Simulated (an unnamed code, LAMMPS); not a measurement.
## Relaxing glassy CaAl2SiO6 (130 atoms)

Wanted: the relaxed structure of glassy CaAl2SiO6 (130 atoms) and its electronic structure.

Calculated with the unnamed code; Kohn-Sham DFT, revPBE, PAW (set soft_2), plane waves.

**Experiments to compare with.** A Ca0.33Al0.67Si0.33O2 glass plate was measured by high-energy x-ray diffraction at 20 K and the Si-O distance was fitted in the PDF (“Polyhedral units and network connectivity in calcium aluminosilicate glasses from high-energy x-ray diffraction”, 2000, arxiv:cond-mat/0007490): nearest Si–O distance 1.6 Å; nearest Al–O distance 1.75 Å; number of O about Al 3.95; nearest Ca–O distance 2.34 Å; number of O about Ca 5.3.

### 1. Set-up

The cell holds 130 atoms: 26 Al, 13 Ca, 78 O and 13 Si. Cell: a = 11.756 Å, b = 11.756 Å, c = 11.756 Å, α = 90.0°, β = 90.0°, γ = 90.0°. 130 atoms (26 Al, 13 Ca, 78 O, 13 Si) placed at random at 2.9 g/cm³, melted at 4500 K for 20 ps at fixed volume with the Morse and Coulomb pair potential with partial charges (Pedone, Malavasi, Menziani, Cormack and Segre, J. Phys. Chem. B 110, 11780 (2006)). Quenched from 4500 K to 300 K at 10 K/ps and fixed volume, held 5 ps.

Limits known from the start: The quench rate of 10 K/ps is orders of magnitude faster than experiment, which tends to freeze in extra defects. The network of bonds at the start is that of the classical potential that made the cell. Sampling is at Γ alone, for a cell whose shortest periodic width is 12 Å.

### 2. How the cell was made

A classical potential supplies the starting structure, since it reaches far longer times than DFT.

This step: classical MD, Morse and Coulomb pair potential with partial charges (Pedone, Malavasi, Menziani, Cormack and Segre, J. Phys. Chem. B 110, 11780 (2006)) (LAMMPS 22 Jul 2025 - Update 4).

Input file in.lmp:

```
# melt-quench of Al26Ca13O78Si13
units metal
atom_style charge
boundary p p p
region box block 0 11.7561 0 11.7561 0 11.7561
create_box 4 box
mass 1 26.9815   # Al
mass 2 40.0780   # Ca
mass 3 15.9990   # O
mass 4 28.0850   # Si
create_atoms 1 random 26 200328 NULL overlap 1.5 maxtry 2000
create_atoms 2 random 13 200335 NULL overlap 1.5 maxtry 2000
create_atoms 3 random 78 200342 NULL overlap 1.5 maxtry 2000
create_atoms 4 random 13 200349 NULL overlap 1.5 maxtry 2000
pair_style hybrid/overlay pedone 5.5 coul/long 8.0
pair_coeff * * coul/long
pair_coeff 1 3 pedone 0.361581 1.900442 2.164818 0.9   # Al-O
pair_coeff 2 3 pedone 0.030211 2.241334 2.923245 5   # Ca-O
pair_coeff 3 3 pedone 0.042395 1.379316 3.618701 22   # O-O
pair_coeff 3 4 pedone 0.340554 2.006700 2.100000 1   # Si-O
set type 1 charge 1.8
set type 2 charge 1.2
set type 3 charge -1.2
set type 4 charge 2.4
kspace_style pppm 1.0e-4
neigh_modify delay 0 every 1 check yes
thermo_style custom step time temp pe press density
thermo_modify norm yes
timestep 0.002
thermo 100
min_style cg
minimize 1e-4 1e-4 200 2000
reset_timestep 0
velocity all create 4500 200329 mom yes dist gaussian
# [... 11 lines left out ...]
fix md all nvt temp 4500 300 0.2
run 210000 post no
unfix md
thermo 1250
fix md all nvt temp 300 300 0.2
run 2500 post no
unfix md
write_dump all custom glass.dump id type xs ys zs modify sort id
```

Launch:

```
$ lmp -in in.lmp -log none -nocite
```

Numbers of over 12 decimals in the logs are rounded to 6 here.

Log:

```text
LAMMPS (22 Jul 2025 - Update 4)
Created orthogonal box = (0 0 0) to (11.7561 11.7561 11.7561)
Created 26 atoms
Created 13 atoms
Created 78 atoms
Created 13 atoms
PPPM initialization ...
  G vector (1/distance) = 0.37533985
  grid = 12 12 12
  estimated relative force accuracy = 7.6430251e-05
   Step          Time           Temp          PotEng         Press         Density
         0   0              0             -2.3344976      745657.71      2.897998
        93   0.186          0             -13.44373      -16864.149      2.897998
Minimization stats:
  Stopping criterion = energy tolerance
[... 17 lines left out ...]
[... 1 line left out ...]
   Step          Time           Temp          PotEng         Press         Density
[... 12 lines left out ...]
   Step          Time           Temp          PotEng         Press         Density
    221000   442            302.50901     -13.5209       -27479.331      2.897998
    221250   442.5          288.83731     -13.528526     -40223.664      2.897998
    222500   445            300.95692     -13.52701      -37522.395      2.897998
    223500   447            303.70115     -13.520483     -30163.55       2.897998
```

### 3. Single point at the start

A single point comes first, to see the forces before anything moves.

Input file input.yaml:

```yaml
crystal:
  lattice:
    - [11.7561, 0.0, 0.0]
    - [0.0, 11.7561, 0.0]
    - [0.0, 0.0, 11.7561]
  atoms:
    - { symbol: Al, position: [0.23093, 0.36923, 0.4575] }
    - { symbol: Al, position: [0.30399, 0.26528, 0.02212] }
    - { symbol: Al, position: [0.30872, 0.9834, 0.04934] }
    - { symbol: Al, position: [0.10475, 0.60583, 0.49508] }
    - { symbol: Al, position: [0.22768, 0.08362, 0.43381] }
    - { symbol: Al, position: [0.27843, 0.18349, 0.2481] }
    - { symbol: Al, position: [0.55475, 0.28589, 0.94307] }
    - { symbol: Al, position: [0.08782, 0.02825, 0.66899] }
    - { symbol: Al, position: [0.86694, 0.13193, 0.67791] }
    - { symbol: Al, position: [0.73262, 0.61437, 0.15614] }
    - { symbol: Al, position: [0.1283, 0.79244, 0.69987] }
    - { symbol: Al, position: [0.69072, 0.40768, 0.32577] }
    - { symbol: Al, position: [0.97482, 0.45846, 0.13877] }
    - { symbol: Al, position: [0.96399, 0.40483, 0.40423] }
    - { symbol: Al, position: [0.08993, 0.9282, 0.9123] }
    - { symbol: Al, position: [0.49919, 0.37943, 0.52224] }
    - { symbol: Al, position: [0.46993, 0.14971, 0.4312] }
    - { symbol: Al, position: [0.46573, 0.70895, 0.58644] }
    - { symbol: Al, position: [0.5169, 0.48401, 0.76822] }
    - { symbol: Al, position: [0.34836, 0.95369, 0.58116] }
    - { symbol: Al, position: [0.51915, 0.22917, 0.18556] }
    - { symbol: Al, position: [0.84019, 0.05053, 0.91926] }
    - { symbol: Al, position: [0.73343, 0.08596, 0.1507] }
    - { symbol: Al, position: [0.07993, 0.29675, 0.64949] }
    - { symbol: Al, position: [0.30652, 0.51968, 0.65077] }
    - { symbol: Al, position: [0.10284, 0.0083, 0.18326] }
    - { symbol: Ca, position: [0.93698, 0.58061, 0.76081] }
    - { symbol: Ca, position: [0.58874, 0.06424, 0.67219] }
    - { symbol: Ca, position: [0.99172, 0.96423, 0.41806] }
    - { symbol: Ca, position: [0.02786, 0.68497, 0.2477] }
    - { symbol: Ca, position: [0.57306, 0.99807, 0.96354] }
    - { symbol: Ca, position: [0.82767, 0.85474, 0.6397] }
    [... 92 atom lines left out ...]
    - { symbol: Si, position: [0.63791, 0.9454, 0.3538] }
    - { symbol: Si, position: [0.76221, 0.38187, 0.6995] }
    - { symbol: Si, position: [0.21984, 0.44427, 0.20798] }
    - { symbol: Si, position: [0.96119, 0.20399, 0.23365] }
    - { symbol: Si, position: [0.45927, 0.81602, 0.19394] }
    - { symbol: Si, position: [0.29332, 0.75456, 0.39328] }
kpoints:
  mp_grid: { grid: [1, 1, 1] }
hamiltonian:
  xc: revpbe
scf:
  occupations: { method: gaussian, width: 0.05 }
output:
  forces: true
  stress: true
  populations: intrinsic
  dos:
    method: { smearing: { sigma: 0.08 } }
    de: 0.1
    projected: { site_lists: { Al: [Al], Ca: [Ca], O: [O], Si: [Si] } }
  eigenvalues: true
```

Launch:

```
$ dft run input.yaml --threads 4 --pin off --max-ram 8192MiB --backend cpu --events-out ev --progress --plain --runs-dir out
```

Log:

```text
Engine: dft, aarch64-unknown-linux-gnu
Pseudopotentials: kind: paw
Pseudopotential: Al, paw, valence charge 3, recommended cutoff 420 eV (normal), Al.paw
Pseudopotential: Ca, paw, valence charge 10, recommended cutoff 420 eV (normal), Ca.paw
Pseudopotential: O, paw, valence charge 6, recommended cutoff 420 eV (normal), O.paw
Pseudopotential: Si, paw, valence charge 4, recommended cutoff 420 eV (normal), Si.paw
[... 5 lines on functional and potentials left out ...]
Crystal: 130 atoms, lattice volume = 1624.762 Å³
Basis set: ecut = 420 eV, 31559 PW (Γ), exchange–correlation on 160×160×160 points (8 copies of the dense FFT grid, shifted against one another)
Bands: 494, of which v1, the nominal top of the filled ones, is band 364 counted from 1 (363 counted from 0)
Symmetry: 1 space group operations
Space group: P1 (ITA 1), of the structure as read, at distance tolerance 1.2e-4 Å
k-points: 1
[... 13 lines on functional and potentials left out ...]
Initial density: superposition of atomic densities (neutral atoms: chi_scale 0, normalization atom), corrected by the library's trained network
Initial wavefunctions: pseudopotential atomic-orbital guess
Functional: x = revpbe(κ = 1.245, μ = 0.219515), c = pbe(β = 0.066725)
SCF iter   1: F=—  HF=-90509.149655 eV  |F-HF|=—  |Δ(HF+E_count)|=         —  Δρ=4.02e-3  dr2=3.31e-1  ethr=1.77e-3  ⟨swp⟩=8.0  Hψ=2392  notcnv=0  defer=100
preconditioner: auto → Resta (q_TF=auto, 2.387 Å⁻¹)  ε∞=3.5  [insulator: Δε(μ)=3.655 eV  Ē_g=15.497 eV  σ=0.050 eV  W_gap=1.00  n_scr=364 (ndim 8)  ℏωp=24.4 eV  f_vac=0.055  D(μ)=0.00/eV (n_scr^D=0)  ε∞_Penn≈3.5]
SCF iter   2: F=—  HF=-90509.106686 eV  |F-HF|=—  |Δ(HF+E_count)|=   4.30e-2  Δρ=2.08e-3  dr2=5.21e-2  ethr=4.54e-5  ⟨swp⟩=2.0  Hψ=796  notcnv=0  defer=109
SCF iter   3: F=—  HF=-90509.109026 eV  |F-HF|=—  |Δ(HF+E_count)|=   2.34e-3  Δρ=9.03e-4  dr2=1.77e-2  ethr=7.15e-6  ⟨swp⟩=2.0  Hψ=604  notcnv=0  defer=109
SCF iter   4: F=—  HF=-90509.111300 eV  |F-HF|=—  |Δ(HF+E_count)|=   2.27e-3  Δρ=3.32e-4  dr2=1.63e-3  ethr=2.43e-6  ⟨swp⟩=2.0  Hψ=611  notcnv=0  defer=109
SCF iter   5: F=—  HF=-90509.111509 eV  |F-HF|=—  |Δ(HF+E_count)|=   2.10e-4  Δρ=1.44e-4  dr2=3.18e-4  ethr=2.24e-7  ⟨swp⟩=2.0  Hψ=640  notcnv=0  defer=109
SCF iter   6: F=—  HF=-90509.111774 eV  |F-HF|=—  |Δ(HF+E_count)|=   2.64e-4  Δρ=5.36e-5  dr2=5.30e-5  ethr=4.37e-8  ⟨swp⟩=2.0  Hψ=618  notcnv=0  defer=109
SCF iter   7: F=—  HF=-90509.111288 eV  |F-HF|=—  |Δ(HF+E_count)|=   4.86e-4  Δρ=2.45e-5  dr2=1.03e-5  ethr=7.28e-9  ⟨swp⟩=2.0  Hψ=858  notcnv=0  defer=125
SCF iter   8: F=—  HF=-90509.111295 eV  |F-HF|=—  |Δ(HF+E_count)|=   7.40e-6  Δρ=9.52e-6  dr2=1.70e-6  ethr=1.42e-9  ⟨swp⟩=2.0  Hψ=632  notcnv=0  defer=125
SCF iter   9: F=—  HF=-90509.111298 eV  |F-HF|=—  |Δ(HF+E_count)|=   2.90e-6  Δρ=5.72e-6  dr2=4.44e-7  ethr=2.34e-10  ⟨swp⟩=2.0  Hψ=720  notcnv=0  defer=125
SCF iter  10: F=-90509.111298 eV  HF=-90509.111298 eV  |F-HF|=4.66e-8  |Δ(HF+E_count)|=   7.58e-8  Δρ=1.97e-6  dr2=6.20e-8  ethr=1.37e-11  ⟨swp⟩=15.0  Hψ=3109  notcnv=0
SCF 1 converged in 10 iterations: F = -90509.111298 eV  dr2 = 6.20e-8
  greatest PAW one-centre occupation: 0.995 electrons in one spin orbital (limit 2), on the Ca atom at site 37 (counted from 0), in its partial waves of l = 0
SCF converged after 10 iterations
Free energy (F): -90509.111298 eV
Harris-Foulkes:  -90509.111298 eV  (|F-HF|=4.66e-8)
Internal energy: -90509.111298 eV  (E = F + TS)
E sigma→0 (E₀):  -90509.111298 eV
Fermi energy:    7.130980 eV
--- Per-component energies (eV) ---
  E_band       = -3012.456470
  E_kinetic    = 18827.082421
  E_local      = -43624.748329  (includes V_loc(G=0)·N_el)
  E_nonlocal   = 5079.830040
  E_hartree    = 15780.641663
  E_xc         = -9429.147948
  E_vxc        = -11079.243056  (∫ρ·V_xc dr)
  E_paw        = -42558.940003  (= ΣΔE_a)
  E_vpaw       = -3776.850699  (= ΣTr[D̂ρ^β])
  E_aug_tail   = 0.195979  (compensation charges beyond the density's cutoff)
  E_ewald      = -34581.711943
  E_core_change = -2.313177  (= ΣΔE_core)
  E_smearing   = -0.000000  (= −TS)
  E_closure    = 0.000000  (closes the sum)
  Σ components = -90509.111298   (vs F -90509.111298, Δ=0.00e0)
--- Forces (eV/Å), atoms counted from 1 ---
  atom   1  Al     1.17118382    -0.42240501     1.04081260
  atom   2  Al     1.30939151    -0.28224503    -0.11839498
  atom   3  Al    -2.02928346     1.25428816    -0.79160824
  atom   4  Al    -1.10936446    -0.80887674     0.23554489
  atom   5  Al    -0.97023266     1.23685068    -0.96967949
  atom   6  Al    -0.48854512     0.20014783    -0.50404319
  atom   7  Al     0.50614702     1.49843290     0.04707194
  atom   8  Al     0.49539212    -0.41647278     2.75233648
  atom   9  Al    -0.31579902     0.27779328    -1.16809976
  atom  10  Al     1.59845221    -0.28185098     1.25645106
  atom  11  Al    -0.91521309     0.97273490    -0.96531912
  atom  12  Al     0.66987627    -3.07667113     1.09291267
  atom  13  Al    -1.21497809    -2.30377889    -0.01673968
  atom  14  Al    -2.17950588    -1.00774674    -2.54069608
[...]
atom 129  Si    -1.37282587    -0.83687559     1.95537224
  atom 130  Si     2.51829400    -1.61797474     0.74541326
  max |Σ_I F_I| component: 1.91e-4 eV/Å
--- Stress (GPa, compression-positive) ---
        9.004641       0.336251      -1.169622
        0.336258       7.000466      -1.158343
       -1.169630      -1.158347       8.185448
  P = ⅓ Tr σ = 8.0635 GPa (80.635 kbar)
--- Band table (eV) ---
  k-point 0: bands = ["-35.4421", "-34.9037", "-34.7556", "-34.6425", [... 478 levels ...], "14.4667", "14.5124", "14.5367", "14.6083", "14.6265", "14.6461", "14.6680", "14.7042", "14.7520", "14.7815", "14.8085", "14.8331"]
--- intrinsic populations: 130 sites ---
  site symbol       q [e]
     0     Al      1.7064
     1     Al      1.7376
     2     Al      1.6604
[...]
129     Si      2.2971
  spilling = -0.000000 (of n_electrons = 728.000000)
```

It took 71 s on 4 threads of Arm Neoverse N1, shared host; peak memory 2.4 GiB.

Reading the cycles: dr2 is the Hartree energy of the density residual (eV), the measure of convergence; HF is the Harris–Foulkes estimate of the energy, which meets the free energy F at convergence.

Read from the output:

```
free energy                                      : -90509.1113 eV
free energy per atom                             : -696.2239 eV/atom
SCF cycles                                       : 10
pressure                                         : 8.064 GPa
r.m.s. force component                           : 1.296 eV/Å
longest force                                    : 4.296 eV/Å
Fermi energy                                     : 7.131 eV
gap (highest filled to lowest empty level) : 3.548 eV
```

The r.m.s. force component of 1.3 eV/Å and the pressure of 8.1 GPa set the starting point.

Length of the force by element:

```tsv
element	coordination	atoms	mean length of the force (eV/Å)	spread	least	most
Al	all	26	2.18	0.814	0.730	3.87
Ca	all	13	0.863	0.467	0.306	1.86
O	all	78	2.03	0.950	0.325	4.30
Si	all	13	2.78	0.959	0.696	4.07
```

### 4. Relaxation

With the cell held, the atoms are moved downhill towards a nearby minimum.

input.yaml, the sections that differ from step 3:

```yaml
output:
  forces: true
relax:
  f_tol: 0.03
  max_steps: 200
# crystal, kpoints, hamiltonian, scf: as in step 3
```

Log:

```text
[...]
Crystal: 130 atoms, lattice volume = 1624.762 Å³
Basis set: ecut = 420 eV, 31559 PW (Γ), exchange–correlation on 160×160×160 points (8 copies of the dense FFT grid, shifted against one another)
Bands: 494, of which v1, the nominal top of the filled ones, is band 364 counted from 1 (363 counted from 0)
Symmetry: 1 space group operations
[...]
k-points: 1
[...]
SCF iter   1: F=—  HF=-90509.149655 eV  |F-HF|=—  |Δ(HF+E_count)|=         —  Δρ=4.02e-3  dr2=3.31e-1  ethr=1.77e-3  ⟨swp⟩=8.0  Hψ=2392  notcnv=0  defer=100
[...]
SCF iter   7: F=-90509.111292 eV  HF=-90509.111288 eV  |F-HF|=4.22e-6  |Δ(HF+E_count)|=   5.23e-5  Δρ=2.35e-5  dr2=1.01e-5  ethr=3.09e-9  ⟨swp⟩=4.0  Hψ=1386  notcnv=0
SCF 1 converged in 7 iterations: F = -90509.111292 eV  dr2 = 1.01e-5
[...]
relax step   1: F+E_penalty+E_count = -90509.11129238 eV  Δ(F+E_penalty+E_count) = +0.000e0 eV  max|allowed force component| = 4.004e0 eV/Å  Δτ_max = 0.0000 Å  (7 SCF iters, dr2 threshold 2.25e-5 eV, accepted)
[...]
relax step   2: F+E_penalty+E_count = -90515.81531069 eV  Δ(F+E_penalty+E_count) = -6.704e0 eV  max|allowed force component| = 2.405e0 eV/Å  Δτ_max = 0.1988 Å  (7 SCF iters, dr2 threshold 1.00e-4 eV, accepted)
[...]
relax step   3: F+E_penalty+E_count = -90519.20598996 eV  Δ(F+E_penalty+E_count) = -3.391e0 eV  max|allowed force component| = 1.067e0 eV/Å  Δτ_max = 0.1871 Å  (8 SCF iters, dr2 threshold 1.00e-4 eV, accepted)
relax step   4: F+E_penalty+E_count = -90520.15859921 eV  Δ(F+E_penalty+E_count) = -9.526e-1 eV  max|allowed force component| = 4.958e-1 eV/Å  Δτ_max = 0.2000 Å  (7 SCF iters, dr2 threshold 1.00e-4 eV, accepted)
relax step   5: F+E_penalty+E_count = -90520.36823089 eV  Δ(F+E_penalty+E_count) = -2.096e-1 eV  max|allowed force component| = 3.121e-1 eV/Å  Δτ_max = 0.2000 Å  (7 SCF iters, dr2 threshold 4.83e-5 eV, accepted)
relax step   6: F+E_penalty+E_count = -90520.43959604 eV  Δ(F+E_penalty+E_count) = -7.137e-2 eV  max|allowed force component| = 2.733e-1 eV/Å  Δτ_max = 0.2000 Å  (7 SCF iters, dr2 threshold 2.10e-5 eV, accepted)
relax step   7: F+E_penalty+E_count = -90520.51042944 eV  Δ(F+E_penalty+E_count) = -7.083e-2 eV  max|allowed force component| = 1.233e-1 eV/Å  Δτ_max = 0.0991 Å  (7 SCF iters, dr2 threshold 2.96e-5 eV, accepted)
relax step   8: F+E_penalty+E_count = -90520.57104953 eV  Δ(F+E_penalty+E_count) = -6.062e-2 eV  max|allowed force component| = 1.680e-1 eV/Å  Δτ_max = 0.2000 Å  (8 SCF iters, dr2 threshold 3.09e-6 eV, accepted)
relax step   9: F+E_penalty+E_count = -90520.57958628 eV  Δ(F+E_penalty+E_count) = -8.537e-3 eV  max|allowed force component| = 2.000e-1 eV/Å  Δτ_max = 0.0717 Å  (7 SCF iters, dr2 threshold 5.74e-6 eV, accepted)
relax step  10: F+E_penalty+E_count = -90520.53188628 eV  Δ(F+E_penalty+E_count) = +4.770e-2 eV  max|allowed force component| = 2.319e-1 eV/Å  Δτ_max = 0.2000 Å  (7 SCF iters, dr2 threshold 4.00e-5 eV, rejected (line search))
relax step  11: F+E_penalty+E_count = -90520.59651689 eV  Δ(F+E_penalty+E_count) = -1.693e-2 eV  max|allowed force component| = 1.081e-1 eV/Å  Δτ_max = 0.0584 Å  (9 SCF iters, accepted)
relax step  12: F+E_penalty+E_count = -90520.57358055 eV  Δ(F+E_penalty+E_count) = +2.294e-2 eV  max|allowed force component| = 1.992e-1 eV/Å  Δτ_max = 0.1000 Å  (7 SCF iters, dr2 threshold 3.42e-6 eV, rejected (line search))
relax step  13: F+E_penalty+E_count = -90520.59791200 eV  Δ(F+E_penalty+E_count) = -1.395e-3 eV  max|allowed force component| = 9.729e-2 eV/Å  Δτ_max = 0.0242 Å  (9 SCF iters, accepted)
relax step  14: F+E_penalty+E_count = -90520.60266868 eV  Δ(F+E_penalty+E_count) = -4.757e-3 eV  max|allowed force component| = 3.242e-2 eV/Å  Δτ_max = 0.0199 Å  (6 SCF iters, dr2 threshold 2.77e-6 eV, accepted)
relax step  15: F+E_penalty+E_count = -90520.60132951 eV  Δ(F+E_penalty+E_count) = +1.339e-3 eV  max|allowed force component| = 5.109e-2 eV/Å  Δτ_max = 0.0324 Å  (8 SCF iters, rejected (line search))
[...]
relax step  16: F+E_penalty+E_count = -90520.60353969 eV  Δ(F+E_penalty+E_count) = -8.710e-4 eV  max|allowed force component| = 1.162e-2 eV/Å  Δτ_max = 0.0099 Å  (7 SCF iters, accepted)
SCF converged after 7 iterations
Free energy (F): -90520.603540 eV
[...]
Internal energy: -90520.603540 eV  (E = F + TS)
E sigma→0 (E₀):  -90520.603540 eV
Fermi energy:    7.158533 eV
[...]
--- Forces (eV/Å), atoms counted from 1 ---
  atom   1  Al     0.00130269     0.00220962    -0.00145684
  atom   2  Al     0.00133178     0.00464381     0.00553518
  atom   3  Al    -0.00086657    -0.00347859     0.00086685
  atom   4  Al     0.00474397    -0.00028011     0.00401292
  atom   5  Al    -0.00023898     0.00341438    -0.00032822
  atom   6  Al    -0.00143578     0.00227974     0.00245906
  atom   7  Al    -0.00470641     0.01095380     0.00443679
  atom   8  Al    -0.00501309    -0.00244884     0.00043620
  atom   9  Al    -0.00185610     0.00182349     0.00461028
  atom  10  Al     0.00177609    -0.00253854    -0.00582214
  atom  11  Al     0.00048847    -0.00089699     0.00870003
  atom  12  Al     0.00229879    -0.00187326    -0.00023241
  atom  13  Al     0.00676983     0.00179292    -0.00172178
  atom  14  Al    -0.00007088     0.00030158     0.00000917
[...]
atom 129  Si    -0.00709200    -0.00386662     0.00314868
  atom 130  Si    -0.00226448    -0.00172832    -0.00454548
  max |Σ_I F_I| component: 2.97e-4 eV/Å
--- Relaxed structure (16 steps of the walk, 13 accepted, 0 SCFs on fresh bases) ---
  F+E_penalty+E_count = -90520.60353969 eV   max|allowed force component| = 1.162e-2 eV/Å
  atoms:
    - { symbol: Al, position: [0.243625, 0.360690, 0.461548] }
    - { symbol: Al, position: [0.312421, 0.266857, 0.029420] }
    - { symbol: Al, position: [0.314688, 0.981532, 0.060634] }
    - { symbol: Al, position: [0.106967, 0.597903, 0.495260] }
[...]
- { symbol: Si, position: [0.298968, 0.762489, 0.396642] }
```

The job ended after 9.3 min (4 threads; peak memory 2.3 GiB; 36 min of CPU time).

The steps of the relaxation:

```tsv
step	energy less that of the first step (eV)	largest force component (eV/Å)
1	0.0000	4.0045
2	-6.7040	2.4051
3	-10.0947	1.0667
4	-11.0473	0.4958
5	-11.2569	0.3121
6	-11.3283	0.2733
7	-11.3991	0.1233
8	-11.4598	0.1680
9	-11.4683	0.2000
10	-11.4206	0.2319
11	-11.4852	0.1081
12	-11.4623	0.1992
13	-11.4866	0.0973
14	-11.4914	0.0324
15	-11.4900	0.0511
16	-11.4922	0.0116
```

Relaxation steps 10, 12, 15 were tried and not accepted.

The atoms that moved most (Å):

```tsv
atom	dx	dy	dz	length
O108	-0.307	0.358	-0.099	0.482
O44	-0.361	-0.098	-0.263	0.457
O43	-0.193	-0.276	0.290	0.444
O83	-0.274	0.290	-0.080	0.407
O77	-0.108	0.367	-0.120	0.401
O42	-0.026	0.369	0.092	0.381
O64	-0.201	0.219	-0.233	0.377
O110	0.230	0.176	-0.205	0.355
```

The relaxation changed the energy by -88.4 meV/atom, and atoms moved by 0.21 Å r.m.s., 0.48 Å at most.

(Continued in part 2 of 2.)

[Logs are printed without paths, hosts, clocks, repeated set-up lines and the standing remarks that a program may print on its own settings, such as how far it seeks lower states.]

[Hosts, paths, dates, database ids (printed as entryN), source tags and the programs' standing remarks are cut or masked in the printed files.]
